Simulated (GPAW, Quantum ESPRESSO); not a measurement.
# K (Fm-3m): the K K absorption edge, part 4 of 4

Do two independent programs agree on the K K edge of K (Fm-3m)? The same cell and functional are run with XSpectra and with GPAW.

Quantum ESPRESSO 7.5 and GPAW 26.7.0; core-hole supercells, plane-wave PAW LDA.

So far. Step 10 (Ground state of the crystal (GPAW)): The mesh shows no gap, so the system is treated as a metal and the core electron is put at the Fermi level (neutral cell). Step 11 (Spectrum without a core hole, K atom 1 (GPAW)): Main maxima below 30 eV (height): 1.6 eV (0.91), 4.2 eV (0.78), 7.3 eV (2.37), 14.3 eV (1.45) and 28.3 eV (1.24). 

This is not the structure that K takes at ambient pressure and room temperature (bcc); it is a model or a phase of other conditions.

## 13. Spectrum with XCH, K atom 1 (GPAW)

Level of this step: X-ray absorption from dipole matrix elements to empty bands, plane-wave PAW LDA (GPAW).

The holes are 6.8 Å apart. The excited electron is kept in the cell, where it fills the lowest empty states and screens the hole. After the field has converged, empty bands are computed with the density fixed and the dipole matrix elements are summed.

Contents of xas.py:

```python
import numpy as np
from ase import Atoms
from ase.parallel import parprint, paropen
from gpaw import GPAW, PW, FermiDirac, Mixer, MixerDif, setup_paths
from gpaw.test import gen
setup_paths.insert(0, '.')
gen('K', name='fch1s', xcname='LDA', corehole=(1, 0, 1), write_xml=True)
from gpaw.mpi import world
world.barrier()

atoms = Atoms('K4',
    cell=[[-6.78374564, 0, 0],
     [0, 0, 6.78374564],
     [0, 6.78374564, 0]],
    scaled_positions=[[0, 0, 0],
     [0, 0.5, 0.5],
     [0.5, 0, 0.5],
     [0.5, 0.5, 0]],
    pbc=True)
atoms.calc = calc = GPAW(legacy_gpaw=True, mode=PW(500, force_complex_dtype=True), xc='LDA', setups={0: 'fch1s'},
    kpts={'size': (4, 4, 4), 'gamma': True}, occupations=FermiDirac(0.1),
    charge=-1, mixer=Mixer(0.1, 5, 50), maxiter=150,
    convergence={'density': 0.0001, 'eigenstates': 1e-6}, txt='scf.txt')
energy = atoms.get_potential_energy() + calc.get_reference_energy()
ef = calc.get_fermi_level()
out = dict(energy=energy, fermi=ef, forces=atoms.get_forces().tolist())
parprint(f'all-electron energy {energy:.4f} eV, Fermi level {ef:.4f} eV')
ev = np.array([[calc.get_eigenvalues(k, s) for k in range(len(calc.get_ibz_k_points()))] for s in range(calc.get_number_of_spins())])
out['homo'], out['lumo'], out['counts'] = ev[ev < ef].max(), ev[ev > ef].min(), sorted(set((ev < ef).sum((0, 2)).tolist()))
out['filled'] = (ev[:, 0] < ef).sum(1).tolist()

from ase.units import Ha
from gpaw.xas import dipole_matrix_elements
nb = int(calc.get_number_of_electrons() / 2) + 188
top, nb = nb, nb + 8 + nb // 12
nscf = calc.fixed_density(kpts={'size': (5, 5, 5), 'gamma': True}, nbands=nb,
    convergence={'bands': top, 'eigenstates': 5e-3}, maxiter=60, txt='nscf.txt')
cell = atoms.cell.array
ops = [cell.T @ U.T @ np.linalg.inv(cell.T) for U in nscf.wfs.kd.symmetry.op_scc]
E = np.arange(-6, 34, 0.1)
fwhm = np.interp(E, [4, 25], [0.9, 3.5])
Y, X, zero, highest = 0, 0, 1e9, 1e9
for spin in range(nscf.get_number_of_spins()):
    wfs = nscf.wfs
    mine = wfs.bd.get_slice()  # this rank's bands
    A = dipole_matrix_elements(wfs.setups[0])
    eps = np.zeros((wfs.kd.nibzkpts, nb))
    d = np.zeros((3, A.shape[1], wfs.kd.nibzkpts, nb), complex)
    for kpt in wfs.kpt_u:
        if kpt.s == spin and 0 in kpt.P_ani:
            eps[kpt.k, mine] = kpt.eps_n * Ha
            d[:, :, kpt.k, mine] = (kpt.weight * wfs.nspins / 2) ** 0.5 * np.inner(A, kpt.P_ani[0])
    world.sum(eps)
    world.sum(d)
    T = np.einsum('amkn,bmkn->abkn', d, d.conj()).real
    T = sum(np.einsum('ai,ijkn,bj->abkn', R, T, R) for R in ops) / len(ops)
    empty = eps > ef
    zero, highest = min(zero, eps[empty].min()), min(highest, eps[:, top - 1].min())
    lines = [(eps, T, empty)] if spin == 0 else lines + [(eps, T, empty)]
for eps, T, empty in lines:
    f = np.einsum('aakn->akn', T).reshape(3, -1)
    x = eps.ravel() - zero
    w = np.interp(x, E, fwhm) / 2.35482
    g = np.exp(-0.5 * ((E[:, None] - x) / w) ** 2) / (w * (2 * np.pi) ** 0.5)
    Y = Y + (f * empty.ravel()) @ g.T
    X = X + (f * ~empty.ravel()) @ g.T
out.update(E=E.round(2).tolist(), xas=Y.tolist(), xes=X.tolist(), zero=zero, valid=highest - zero, nk=len(eps), nb=nb)
for i in range(0, len(E), 10):
    parprint(f'{E[i]:7.2f}', *(f'{v:10.3e}' for v in Y[:, i]))
import json
with paropen('out.json', 'w') as f:
    json.dump(out, f)
```

Launch:

```
OMP_NUM_THREADS=1 mpirun -n 4 gpaw python xas.py
```

Numbers of over 12 decimals in the logs are rounded to 6 here.

What it wrote:

```text
Input parameters:
  charge: -1
  convergence: {density: 0.0001,
                eigenstates: 1e-06}
  kpts: {gamma: True,
         size: (4, 4, 4)}
  maxiter: 150
  mixer: {backend: pulay,
          beta: 0.1,
          method: separate,
          nmaxold: 5,
          weight: 50}
  mode: {ecut: 500.0,
         force_complex_dtype: True,
         name: pw}
  occupations: {fixmagmom: False,
                name: fermi-dirac,
                width: 0.1}
  setups: {0: fch1s}

Initialize ...

[... PAW data sets ...]

Reference energy: -61743.490847  # eV

Spin-paired calculation

[... convergence settings ...]
Symmetries present (total): 48
  [... symmetry matrices ...]

64 k-points: 4 x 4 x 4 Monkhorst-Pack grid + [1/8,1/8,1/8]
10 k-points in the irreducible part of the Brillouin zone
       k-points in crystal coordinates                weights
   0:     0.00000000    0.00000000    0.00000000          1/64
   1:     0.25000000    0.00000000    0.00000000          6/64
   2:     0.25000000    0.25000000    0.00000000         12/64
   3:     0.25000000    0.25000000    0.25000000          8/64
   4:     0.50000000    0.00000000    0.00000000          3/64
   5:     0.50000000    0.25000000    0.00000000         12/64
   6:     0.50000000    0.25000000    0.25000000         12/64
   7:     0.50000000    0.50000000    0.00000000          3/64
   8:     0.50000000    0.50000000    0.25000000          6/64
   9:     0.50000000    0.50000000    0.50000000          1/64

Wave functions: Plane wave expansion
  Cutoff energy: 500.000 eV
  Number of coefficients (min, max): 7881, 8024
  Pulay-stress correction: 0.000000 eV/Ang^3 (de/decut=0.000000)
  Using FFTW library
  Wavefunction extrapolation:
    Improved wavefunction reuse through dual PAW basis

Occupation numbers: Fermi-Dirac:
  width: 0.1000  # eV

Eigensolver
   Davidson(niter=2)

Densities:
  Coarse grid: 35*35*35 grid
  Fine grid: 70*70*70 grid
  Total Charge: 0.000000

Density mixing:
  Method: separate
  Backend: pulay
  Linear mixing parameter: 0.1
  old densities: 5
  Width of damping distribution: 1.1
  Damping of long wavelength oscillations: 50

[... Hamiltonian set-up ...]
Number of atoms: 4
Number of atomic orbitals: 20
Number of bands in calculation: 20
Number of valence electrons: 37
Bands to converge: occupied

... initialized

Initializing position-dependent things.

Density initialized from atomic densities
Creating initial wave functions:
  20 bands from LCAO basis set

                  K

       K

          K

               K

Atomic positions and initial magnetic moments

Positions:
   0 K      0.000000    0.000000    0.000000    ( 0.0000,  0.0000,  0.0000)
   1 K      0.000000    3.391873    3.391873    ( 0.0000,  0.0000,  0.0000)
   2 K     -3.391873    3.391873    0.000000    ( 0.0000,  0.0000,  0.0000)
   3 K     -3.391873    0.000000    3.391873    ( 0.0000,  0.0000,  0.0000)

Unit cell:
           periodic     x           y           z      points  spacing
  1. axis:    yes   -6.783746    0.000000    0.000000    35     0.1938
  2. axis:    yes    0.000000    0.000000    6.783746    35     0.1938
  3. axis:    yes    0.000000    6.783746    0.000000    35     0.1938

  Lengths:   6.783746   6.783746   6.783746
  Angles:   90.000000  90.000000  90.000000

Effective grid spacing dv^(1/3) = 0.1938

iter:   1   -15.597179
iter:   2   -14.562065   -1.18  -1.06
iter:   3   -12.171720   -0.29  -1.10
iter:   4   -11.994386   -2.18  -1.43
iter:   5   -12.511764   -1.03  -1.50
iter:   6   -11.960917   -1.31  -1.44
iter:   7   -11.988374   -2.15  -2.31
iter:   8   -11.959037   -2.87  -1.99
iter:   9   -11.957400   -2.88  -2.39
iter:  10   -11.956626c  -3.63  -2.64
iter:  11   -11.956459c  -3.96  -2.95
iter:  12   -11.956615c  -4.46  -3.30
iter:  13   -11.956664c  -4.70  -3.40
iter:  14   -11.956683c  -4.78  -3.48
iter:  15   -11.956681c  -5.02  -3.65
iter:  16   -11.956690c  -5.22  -3.98
iter:  17   -11.956708c  -5.38  -4.01c
iter:  18   -11.956738c  -5.58  -4.14c
iter:  19   -11.956746c  -5.76  -4.41c
iter:  20   -11.956747c  -5.96  -4.75c
iter:  21   -11.956750c  -6.12c -4.86c

Converged after 21 iterations.

Dipole moment: (0.000000, -0.000000, -0.000000) |e|*Ang

Energy contributions relative to reference atoms: (reference = -61743.490847)

Kinetic:        -14.236473
Potential:      +14.051063
External:        +0.000000
XC:              -8.772204
Entropy (-ST):   -0.128186
Local:           -2.935043
SIC:             +0.000000
--------------------------
Free energy:    -12.020844
Extrapolated:   -11.956750

Showing only first 2 kpts
 Kpt  Band  Eigenvalues  Occupancy
  0    16     -1.74228    2.00000
  0    17      1.06701    0.01994
  0    18      1.06701    0.01994
  0    19      1.16992    0.00717

  1    16     -1.52720    2.00000
  1    17      0.21021    1.96295
  1    18      1.18018    0.00647
[...]
Fermi level: 0.60721

No gap
No difference between direct/indirect transitions

Forces in eV/Ang:
  0 K     0.00000   -0.00000   -0.00000
  1 K    -0.00000    0.00000   -0.00000
  2 K    -0.00000    0.00000    0.00000
  3 K     0.00000    0.00000    0.00000
Scalar-relativistic atomic LDA calculation for K (Potassium, Z=19)
Core hole in 1s state (1s occupation: 1.0)
600 radial gridpoints.
|------------------------------------------------|
|------------------------------------------------|
[... the atom generator's iteration count ...]

Energy contributions:
-------------------------
Kinetic:     +469.366302
XC:           -26.651020
Potential:   -910.221085
-------------------------
Total:       -467.505804

state      eigenvalue         ekin         rmax
-----------------------------------------------
1s^1.0 :  -137.009401   178.002510        0.053
2s^2.0 :   -14.952275    30.996296        0.308
2p^6.0 :   -12.557947    30.837461        0.248
3s^2.0 :    -1.923222     6.111175        1.010
3p^6.0 :    -1.291340     5.210461        1.046
4s^1.0 :    -0.332521     0.861316        3.154
-----------------------------------------------
(units: Bohr and Hartree)

Generating PAW setup
Kinetic energy of the core from tauc = 426.649692
Cutoffs:
rc(s)=2.120
rc(p)=2.090
rc(d)=1.770
rc(vbar)=2.070
rc(comp)=2.090
rc(nct)=2.120

Kinetic energy of the core states: 425.019867
Charge: 1.0
Core electrons: 9.0
Valence electrons: 9.0
Pseudo-core charge: 0.000157
Shape function alpha=2.289
Pseudo-electron charge 6.225162
state    eigenvalue         norm
--------------------------------
3s(2) :    -1.923222     0.851849
4s(1) :    -0.332521     0.979351
3p(6) :    -1.291340     0.590326
*p    :    -0.291340
*d    :     0.000000
--------------------------------

Diagonalizing with gridspacing h=0.050

state   all-electron     PAW
-------------------------------
3s:      -1.923222    -1.923900
3p:      -1.291340    -1.292876
*d:                   -0.316348
*f:                   -0.033378
-------------------------------
all-electron energy -61755.4476 eV, Fermi level 0.6072 eV
[...]
31.00  8.693e-07  8.693e-07  8.693e-07
  32.00  8.119e-07  8.119e-07  8.119e-07
  33.00  7.650e-07  7.650e-07  7.650e-07
```

The K K spectrum, K atom 1, excited-electron core hole (neutral cell) (energy from the lowest empty level; intensity scaled to a mean of 1 over the first 20 eV):

```
E (eV)  intensity
  -2.0       0.00
  -1.5       0.00
  -1.0       0.01
  -0.5       0.12
   0.0       0.54
   0.5       0.93
   1.0       1.39
   1.5       1.32
   2.0       0.52
   2.5       0.46
   3.0       0.42
   3.5       0.60
   4.0       1.01
   4.5       1.03
   5.0       1.16
   5.5       1.63
   6.0       1.98
   6.5       1.99
   7.0       1.70
   7.5       1.27
   8.0       0.92
   8.5       0.63
   9.0       0.41
   9.5       0.33
  10.0       0.37
  10.5       0.47
  11.0       0.60
  11.5       0.77
  12.0       0.99
  12.5       1.19
  13.0       1.31
  13.5       1.34
  14.0       1.32
  14.5       1.27
  15.0       1.20
  15.5       1.12
  16.0       1.04
  16.5       0.96
  17.0       0.92
  17.5       0.90
  18.0       0.91
  18.5       0.92
  19.0       0.93
  19.5       0.94
  20.0       0.94
  20.5       0.93
  21.0       0.91
  21.5       0.88
  22.0       0.86
  22.5       0.84
  23.0       0.82
  23.5       0.82
  24.0       0.83
  24.5       0.86
  25.0       0.91
  25.5       0.97
  26.0       1.04
  26.5       1.09
  27.0       1.12
  27.5       1.12
  28.0       1.10
  28.5       1.06
  29.0       1.01
  29.5       0.96
  30.0       0.91
  30.5       0.87
  31.0       0.84
  31.5       0.81
  32.0       0.78
```

Main maxima below 30 eV (height): 1.2 eV (1.53), 6.3 eV (2.02), 13.5 eV (1.34) and 27.3 eV (1.12). 

The total-energy difference is 3612.54 eV. With the free-atom term of -19.73 eV for this edge, the photon energy is 3592.81 eV.

## 14. The two programs side by side

The line shapes differ (Lorentzian half width 0.4 eV up to 4 eV, rising linearly to 1.75 eV at 25 eV (not a setting of the program: the run's 0.4 eV curve was folded afterwards with a further Lorentzian above 4 eV), against Gaussian full width 0.9 eV up to 4 eV, rising linearly to 3.5 eV at 25 eV), so both get a further Gaussian of 1.5 eV full width before they are compared; the Lorentzian tails remain.

```
E (eV)  XSpectra  GPAW
 -2.00      0.09  0.00
 -1.25      0.16  0.05
 -0.50      0.36  0.28
  0.25      0.69  0.73
  1.00      0.97  1.06
  1.75      0.91  0.89
  2.50      0.73  0.58
  3.25      0.76  0.61
  4.00      0.98  0.88
  4.75      1.21  1.18
  5.50      1.45  1.57
  6.25      1.60  1.80
  7.00      1.48  1.59
  7.75      1.17  1.13
  8.50      0.86  0.70
  9.25      0.67  0.45
 10.00      0.63  0.42
 10.75      0.70  0.56
 11.50      0.84  0.80
 12.25      1.00  1.06
 13.00      1.13  1.25
 13.75      1.16  1.30
 14.50      1.14  1.25
 15.25      1.09  1.16
 16.00      1.02  1.05
 16.75      0.96  0.96
 17.50      0.93  0.92
 18.25      0.91  0.92
 19.00      0.91  0.93
 19.75      0.90  0.93
 20.50      0.89  0.92
 21.25      0.87  0.89
 22.00      0.85  0.86
 22.75      0.83  0.84
 23.50      0.83  0.83
 24.25      0.84  0.86
 25.00      0.86  0.92
 25.75      0.90  1.00
 26.50      0.93  1.07
 27.25      0.94  1.10
 28.00      0.93  1.09
 28.75      0.89  1.03
 29.50      0.85  0.96
 30.25      0.82  0.90
 31.00      0.79  0.84
 31.75      0.76  0.80
```

```
                                                                          XSpectra        GPAW
                                                k mesh of the spectrum       5×5×5       5×5×5
                                                           cutoff (eV)         626         500
highest intensity below 24 eV after the common broadening, eV (height)  6.3 (1.60)  6.3 (1.80)
                                    zero, corrected photon energy (eV)      3593.5      3592.8
                                    core time, hole field and spectrum      24 min           -
```

## 15. With and without the hole

XSpectra's curves. Both curves are counted from their own zero, so only the shift of weight within the empty states shows.

```
E (eV)  no hole   XCH
  -2.0     0.05  0.06
  -1.0     0.09  0.13
   0.0     0.31  0.53
   1.0     0.68  1.12
   2.0     0.77  0.63
   3.0     0.48  0.57
   4.0     0.72  0.97
   5.0     0.67  1.12
   6.0     0.94  1.74
   7.0     2.07  1.66
   8.0     1.83  1.02
   9.0     1.04  0.52
  10.0     0.50  0.47
  11.0     0.56  0.64
  12.0     0.66  0.94
  13.0     1.08  1.35
  14.0     1.52  1.35
  15.0     1.39  1.21
  16.0     1.28  1.11
  17.0     1.12  0.83
  18.0     1.04  0.88
  19.0     1.01  0.92
  20.0     1.08  1.06
  21.0     1.00  0.89
  22.0     1.08  0.88
  23.0     0.98  0.83
  24.0     0.91  0.82
  25.0     0.93  0.89
  26.0     0.91  1.09
  27.0     1.13  1.26
  28.0     1.37  1.05
  29.0     1.00  1.04
  30.0     1.07  0.75
  31.0     0.94  0.83
  32.0     0.95  0.83
```

With each curve scaled to its own mean, the area from −2 to 6 eV with the hole is 6.0 against 4.2, and the centre of weight from −1 to 20 eV moves by -0.8 eV: the hole pulls the absorber's empty states down.

## 16. Outcome

```json
{
 "absorber and edge": "K K, atom 1 of the ground-state input (counted from 1)",
 "surroundings": "12 K at 4.80 Å (cuboctahedral, site symmetry m-3m)",
 "highest intensity below 24 eV (XSpectra, narrow line)": "6.6 eV above the zero, height 1.88",
 "photon energy of the zero, with the added terms": "3593.5 eV (raw 3613.2 eV; LDA puts this hole about 11 eV below PBE, itself good to a few eV)"
}
```

The two programs agree on the overall shape: 13 % r.m.s. remains over the first 14 eV after a relative shift of 0.0 eV, and their photon-energy zeros differ by 0.7 eV. What differs may come from the PAW partial waves, meshes, cutoffs and line shapes. In XSpectra the K K edge of atom 1, with 12 K at 4.80 Å (cuboctahedral, site symmetry m-3m), has its highest intensity of the first 24 eV at 6.6 eV above the zero, near 3600 eV in photon energy (LDA puts this hole about 11 eV below PBE, itself good to a few eV), 1.9 times the mean level of the first 20 eV (Lorentzian half width 0.4 eV). In XSpectra: With each curve scaled to its own mean, the area from −2 to 6 eV with the hole is 6.0 against 4.2, and the centre of weight from −1 to 20 eV moves by -0.8 eV: the hole pulls the absorber's empty states down. In GPAW: With each curve scaled to its own mean, the area from −2 to 6 eV with the hole is 6.0 against 3.9, and the centre of weight from −1 to 20 eV moves by -0.9 eV: the hole pulls the absorber's empty states down. 3 further runs of this session are left out of this account as redundant. Lifetime broadening is put in by hand, and intensities beyond about 20 eV depend on it and on the partial waves. The structure is a computed Materials Project entry and may be a hypothetical form.

[Banner, clock and machine lines of the logs are left out without a mark of their own.]

[Logs are printed without paths, hosts, clocks, repeated set-up lines and the standing remarks that a program may print on its own settings, such as how far it seeks lower states.]

[Hosts, paths, dates, database ids (printed as entryN), source tags and the programs' standing remarks are cut or masked in the printed files.]

[Lists of maxima count a maximum above −3 eV only where it reaches 4 % of the highest in the window and stands out from its surroundings by 2 % of it (1.5 % where it reaches 55 %); shoulders and weaker maxima are passed over, and of the rest the first, up to two pre-edge ones and the few strongest are named.]
